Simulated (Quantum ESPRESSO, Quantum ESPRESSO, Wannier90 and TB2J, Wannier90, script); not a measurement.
# TiAu: a test of exchange couplings that could not be completed

Aim: exchange couplings of TiAu from a Wannier model, and a test of them on the energies of other orders.

Program: Quantum ESPRESSO, Wannier90 and TB2J. Level of theory: PBE, plane waves, collinear spins. Results are calculated unless marked as measured.

## 1. Starting point

The structure is cubic, space group Pm-3m (No. 221). Conventional cell: a = 3.254 Å, b = 3.254 Å, c = 3.254 Å, α = 90.00°, β = 90.00°, γ = 90.00°. Nearest to Ti lie 8 Au at 2.82 Å. Nearest to Au lie 8 Ti at 2.82 Å. Farther neighbours are not listed.

The cell is taken from the Crystallography Open Database. 

## 2. Collinear state

Isotropic couplings come from the two spin channels of a collinear state, so this run has no spin–orbit coupling. It also sets the energy scale for the windows.

Starting order: parallel moments.

scf.in reads:

```
&control
  calculation = 'scf', prefix = 'w', outdir = './tmp', pseudo_dir = './pseudo'
/
&system
  ibrav = 0, nat = 2, ntyp = 2
  ecutwfc = 71
  occupations = 'smearing', smearing = 'mp', degauss = 0.009996
  nbnd = 29
  nspin = 2
  starting_magnetization(1) = 0.125
/
&electrons
  conv_thr = 1e-09, mixing_beta = 0.4, mixing_mode = 'plain', electron_maxstep = 100
/
CELL_PARAMETERS angstrom
 3.25400000 0.00000000 0.00000000
 0.00000000 3.25400000 0.00000000
 0.00000000 0.00000000 3.25400000
ATOMIC_SPECIES
 Ti 1.0 Ti.upf
 Au 1.0 Au.upf
ATOMIC_POSITIONS crystal
 Ti 0.50000000 0.50000000 0.50000000
 Au 0.00000000 0.00000000 0.00000000
K_POINTS automatic
 5 5 5 0 0 0
```

Run with:

```
> OMP_NUM_THREADS=1 mpirun -n 4 pw.x -nk 4 -in scf.in > scf.out
```

The program printed:

```text
[excerpt: banner, timings and solver notes left out]
Program PWSCF v.7.5 starts
     bravais-lattice index     =            0
     lattice parameter (alat)  =       6.1492  a.u.
     unit-cell volume          =     232.5141 (a.u.)^3
     number of atoms/cell      =            2
     number of atomic types    =            2
     number of electrons       =        31.00
     number of Kohn-Sham states=           29
     kinetic-energy cutoff     =      71.0000  Ry
     charge density cutoff     =     284.0000  Ry
     scf convergence threshold =      1.0E-09
     mixing beta               =       0.4000
     number of iterations used =            8  plain     mixing
     Exchange-correlation= PBE
                           (   1   4   3   4   0   0   0)
     celldm(1)=   6.149169  celldm(2)=   0.000000  celldm(3)=   0.000000
     celldm(4)=   0.000000  celldm(5)=   0.000000  celldm(6)=   0.000000
     crystal axes: (cart. coord. in units of alat)
               a(1) = (   1.000000   0.000000   0.000000 )
               a(2) = (   0.000000   1.000000   0.000000 )
               a(3) = (   0.000000   0.000000   1.000000 )
     reciprocal axes: (cart. coord. in units 2 pi/alat)
               b(1) = (  1.000000  0.000000  0.000000 )
               b(2) = (  0.000000  1.000000  0.000000 )
               b(3) = (  0.000000  0.000000  1.000000 )
     PseudoPot. # 1 for Ti read from file:
     ./pseudo/Ti.upf
     Pseudo is Norm-conserving + core correction, Zval = 12.0
     Generated using ONCVPSP code by D. R. Hamann
     PseudoPot. # 2 for Au read from file:
     ./pseudo/Au.upf
     Pseudo is Norm-conserving + core correction, Zval = 19.0
     Generated using ONCVPSP code by D. R. Hamann
     atomic species   valence    mass     pseudopotential
     Ti               12.00     1.00000     Ti( 1.00)
     Au               19.00     1.00000     Au( 1.00)
     Starting magnetic structure
     atomic species   magnetization
     Ti              0.125
     Au              0.000
     48 Sym. Ops., with inversion, found
   Cartesian axes
     site n.     atom                  positions (alat units)
         1        Ti     tau(   1) = (   0.5000000   0.5000000   0.5000000  )
         2        Au     tau(   2) = (   0.0000000   0.0000000   0.0000000  )
     number of k points=    10  Methfessel-Paxton smearing, width (Ry)=  0.0100
[... cut ...]
          k = 0.2000 0.2000 0.2000 (  2349 PWs)   bands (ev):
   -88.8954 -40.2241 -40.2141 -40.2141 -39.7227 -15.9684 -15.9625 -15.9625
    10.6962  12.0636  12.0636  12.6313  12.6313  12.8135  17.9977  17.9977
    18.2513  18.7863  18.7863  23.7760  24.0465  24.0465  31.7214  31.7214
    33.3566  34.4153  34.4153  35.6068  36.5051
          k = 0.2000 0.2000 0.4000 (  2336 PWs)   bands (ev):
   -88.8951 -40.2373 -40.2136 -40.2128 -39.7177 -16.0315 -15.9587 -15.9568
    11.5869  12.0513  12.2272  12.3574  12.6088  13.8370  16.5798  17.6453
    18.2654  19.1291  19.3673  21.1740  24.9498  26.5028  28.7953  29.3138
    32.9316  34.2409  35.1977  36.3114  38.1415
          k = 0.2000 0.4000 0.4000 (  2358 PWs)   bands (ev):
   -88.8948 -40.2299 -40.2274 -40.2118 -39.7194 -16.0229 -16.0214 -15.9518
    11.4618  11.9797  12.1691  12.1965  13.6507  14.4386  16.8426  16.9124
    18.8954  19.7214  20.2140  21.5650  22.5967  25.9447  27.0480  29.5276
    29.8720  31.9500  37.5728  38.0362  39.3715
          k = 0.4000 0.4000 0.4000 (  2353 PWs)   bands (ev):
   -88.8945 -40.2267 -40.2261 -40.2261 -39.7159 -16.0180 -16.0180 -16.0170
    11.7054  11.8773  11.8773  13.6431  13.6431  14.6234  16.3029  16.3029
    19.8368  19.8368  20.9606  22.3287  24.0831  24.0831  26.5532  27.0484
    27.0484  29.3080  40.3694  40.3694  40.5485
     the Fermi energy is    17.2994 ev
!    total energy              =    -415.16035744 Ry
     estimated scf accuracy    <          1.1E-10 Ry
     smearing contrib. (-TS)   =      -0.00002544 Ry
     internal energy E=F+TS    =    -415.16033199 Ry
     The total energy is F=E-TS. E is the sum of the following terms:
     one-electron contribution =    -133.84404977 Ry
     hartree contribution      =      80.71055247 Ry
     xc contribution           =     -69.54534895 Ry
     ewald contribution        =    -292.48148574 Ry
     total magnetization       =     0.85 Bohr mag/cell
     absolute magnetization    =     0.85 Bohr mag/cell
     convergence has been achieved in  13 iterations
     XML data file, charge density, pseudopotentials, collected wavefunctions
     Called by init_run:
     Called by electrons:
     Called by c_bands:
     Called by *egterg:
     Called by h_psi:
                                        0.00s GPU  (     209 calls)
     General routines
     Parallel routines
=------------------------------------------------------------------------------=
   JOB DONE.
=------------------------------------------------------------------------------=
=------------------------------------------------------------------------------=
   JOB DONE.
=------------------------------------------------------------------------------=
```

It took 6.1 s on 4 MPI ranks of Arm Neoverse V2, shared host.

This step gave:

```yaml
fermi_energy: 17.30 eV
magnetization: 0.85 μB
absolute_magnetization: 0.85 μB
```

Spin moment in the sphere by atom:

```tsv
atom	spin moment in the sphere (μB)
Ti1	0.619
Au2	0.060
```

The run ends ferromagnetic, in the typed pattern.

## 3. Non-self-consistent run

This interface needs every point of a uniform mesh, without symmetry, and many empty states for the outer window.

nscf.in reads:

```
&control
  calculation = 'nscf', prefix = 'w', outdir = './tmp', pseudo_dir = './pseudo', verbosity = 'low'
/
&system
  ibrav = 0, nat = 2, ntyp = 2
  ecutwfc = 71
  occupations = 'smearing', smearing = 'mp', degauss = 0.009996
  nbnd = 46
  nspin = 2
  starting_magnetization(1) = 0.125
  nosym = .true., noinv = .true.
/
&electrons
  conv_thr = 1e-09, mixing_beta = 0.4, mixing_mode = 'plain', electron_maxstep = 100, diago_full_acc = .true.
/
CELL_PARAMETERS angstrom
 3.25400000 0.00000000 0.00000000
 0.00000000 3.25400000 0.00000000
 0.00000000 0.00000000 3.25400000
ATOMIC_SPECIES
 Ti 1.0 Ti.upf
 Au 1.0 Au.upf
ATOMIC_POSITIONS crystal
 Ti 0.50000000 0.50000000 0.50000000
 Au 0.00000000 0.00000000 0.00000000
K_POINTS crystal
64
 0.0000000000 0.0000000000 0.0000000000 0.01562500
 0.0000000000 0.0000000000 0.2500000000 0.01562500
 0.0000000000 0.0000000000 0.5000000000 0.01562500
 ... (the rest of the uniform mesh)
```

Run with:

```
> OMP_NUM_THREADS=1 mpirun -n 4 pw.x -nk 4 -in nscf.in > nscf.out
```

The program printed:

```text
[excerpt: banner, timings and solver notes left out]
[banner, memory and clock lines left out]
     bravais-lattice index     =            0
     lattice parameter (alat)  =       6.1492  a.u.
     unit-cell volume          =     232.5141 (a.u.)^3
     number of atoms/cell      =            2
     number of atomic types    =            2
     number of electrons       =        31.00
     number of Kohn-Sham states=           46
     kinetic-energy cutoff     =      71.0000  Ry
     charge density cutoff     =     284.0000  Ry
[...]
new r_m :   0.3572 (alat units)  2.1967 (a.u.) for type    2
     The potential is recalculated from file :
     ./tmp/w.save/charge-density
     Starting wfcs are   20 randomized atomic wfcs +   26 random wfcs
     Band Structure Calculation
     End of band structure calculation
     Number of k-points >= 100: set verbosity='high' to print the bands.
     the Fermi energy is    17.3683 ev
     (compare with:    17.2994 eV, computed in scf)
     XML data file, pseudopotentials, collected wavefunctions
                                        0.00s GPU  (    1121 calls)
                                        0.00s GPU  (    1121 calls)
```

Wall time 32 s (4 MPI ranks); 2.1 min of CPU time.

## 4. The interface to Wannier90, spin up

Overlaps and projections are written for Wannier90; the same call with spin_component = 'down' serves the other channel.

pw2wan.in reads:

```
&inputpp
  outdir = './tmp', prefix = 'w', seedname = 'w_up'
  write_mmn = .true., write_amn = .true., spin_component = 'up'
/
```

Run with:

```
> OMP_NUM_THREADS=1 mpirun -n 4 pw2wannier90.x -in pw2wan.in > pw2wannier90_up.out
```

The program printed:

```text
[excerpt: banner, timings and solver notes left out]
[banner, memory and clock lines left out]
     Reading nscf_save data
     ./tmp/w.save/
     IMPORTANT: XC functional enforced from input :
     Exchange-correlation= PBE
                           (   1   4   3   4   0   0   0)
     Any further DFT definition will be discarded
     Please, verify this is what you really want
     Reading collected, re-writing distributed wavefunctions
      Spin CASE ( up )
  Wannier mode is: standalone
  -----------------
  *** Reading nnkp
  -----------------
[...]
[... cut ...]
    0.000000    0.000000    0.000000  2  4  1    1.000000
    0.000000    0.000000    0.000000  2  5  1    1.000000
  Reading data about k-point neighbours
  All neighbours are found
  Opening pp-files
  *** Compute  A projections
  Number of local k points =      128
  AMN calculated
  ---------------
  *** Compute  M
  ---------------
  Number of local k points =      128
  MMN calculated
  *** Orbital terms are not computed
  *** SHC terms are not computed
  ----------------
  *** Write bands
  ----------------
  *** Plot info is not printed
  *** Parity info is not printed
  ------------
  *** Stop pp
  ------------
     Internal routines:
     Internal routines:
```

It took 8.1 s on 4 MPI ranks; 32 s of CPU time.

## 5. Wannier90, spin up

The subspace is chosen for smoothness across the zone with the frozen states kept; with no localisation steps the functions are the projections of the trial orbitals on that subspace.

w_up.win reads:

```
num_wann = 18
num_bands = 38
exclude_bands = 1-8
dis_win_max = 55.77
dis_froz_max = 20.3
dis_num_iter = 100
dis_conv_tol = 1e-7
dis_mix_ratio = 0.8
num_iter = 0
conv_tol = 1e-6
conv_window = 4
num_print_cycles = 50
guiding_centres = true
write_hr = true
write_xyz = true
begin projections
f=0.500000,0.500000,0.500000:s;p;d
f=0.000000,0.000000,0.000000:s;p;d
end projections
begin unit_cell_cart
ang
 3.25400000 0.00000000 0.00000000
 0.00000000 3.25400000 0.00000000
 0.00000000 0.00000000 3.25400000
end unit_cell_cart
begin atoms_frac
Ti 0.50000000 0.50000000 0.50000000
Au 0.00000000 0.00000000 0.00000000
end atoms_frac
mp_grid = 4 4 4
begin kpoints
 0.0000000000 0.0000000000 0.0000000000
 0.0000000000 0.0000000000 0.2500000000
 0.0000000000 0.0000000000 0.5000000000
 ... (the rest of the uniform mesh)
end kpoints
```

Run with:

```
> OMP_NUM_THREADS=1 mpirun -n 4 wannier90.x w_up > wannier90_up.out
```

The program printed:

```text
[excerpt: banners, tables of k-points and intermediate centres left out]
                                    SYSTEM
                                    ------
                              Lattice Vectors (Ang)
                    a_1     3.254000   0.000000   0.000000
                    a_2     0.000000   3.254000   0.000000
                    a_3     0.000000   0.000000   3.254000
                   Unit Cell Volume:      34.45503  (Ang^3)
                        Reciprocal-Space Vectors (Ang^-1)
                    b_1     1.930911   0.000000   0.000000
[...]
 All done: wannier90 exiting
```

This step gave:

```yaml
gauge_invariant_spread: 13.78 Å²
diagonal_spread: 0 Å²
off_diagonal_spread: 9.814 Å²
total_spread: 23.59 Å²
```

Interpolated by postw90 (geninterp) along a path through the zone, the model misses the run's bands near the Fermi energy by 14 meV r.m.s. (98 meV at most).

## 6. Wannier90, spin down

w_dn.win is the same file as w_up.win; the overlaps are those of the other spin channel.

Run with:

```
> OMP_NUM_THREADS=1 mpirun -n 4 wannier90.x w_dn > wannier90_dn.out
```

The program printed:

```text
[excerpt: banners, tables of k-points and intermediate centres left out]
                                    SYSTEM
                                    ------
                              Lattice Vectors (Ang)
                    a_1     3.254000   0.000000   0.000000
                    a_2     0.000000   3.254000   0.000000
                    a_3     0.000000   0.000000   3.254000
                   Unit Cell Volume:      34.45503  (Ang^3)
                        Reciprocal-Space Vectors (Ang^-1)
                    b_1     1.930911   0.000000   0.000000
[...]
 All done: wannier90 exiting
```

Numbers from this step:

- gauge-invariant spread: 13.86 Å²
- diagonal spread: 0 Å²
- off-diagonal spread: 9.923 Å²
- total spread: 23.78 Å²

Interpolated by postw90 (geninterp) along a path through the zone, the model misses the run's bands near the Fermi energy by 19 meV r.m.s. (120 meV at most).

(Continued in part 2 of 2.)

[Logs and program files are shortened in this print: banners, set-up blocks, solver, clock and traceback lines can be left out without a mark of their own.]

[Logs are printed without paths, hosts, clocks, repeated set-up lines and the standing remarks that a program may print on its own settings, such as how far it seeks lower states.]

[Hosts, paths, dates, database ids (printed as entryN), source tags and the programs' standing remarks are cut or masked in the printed files.]

[Where a cell is said to come from a database of computed structures, the database is the Materials Project.]

[Lattice constants of own cells that a recipe calls measured were typed without a cited source.]
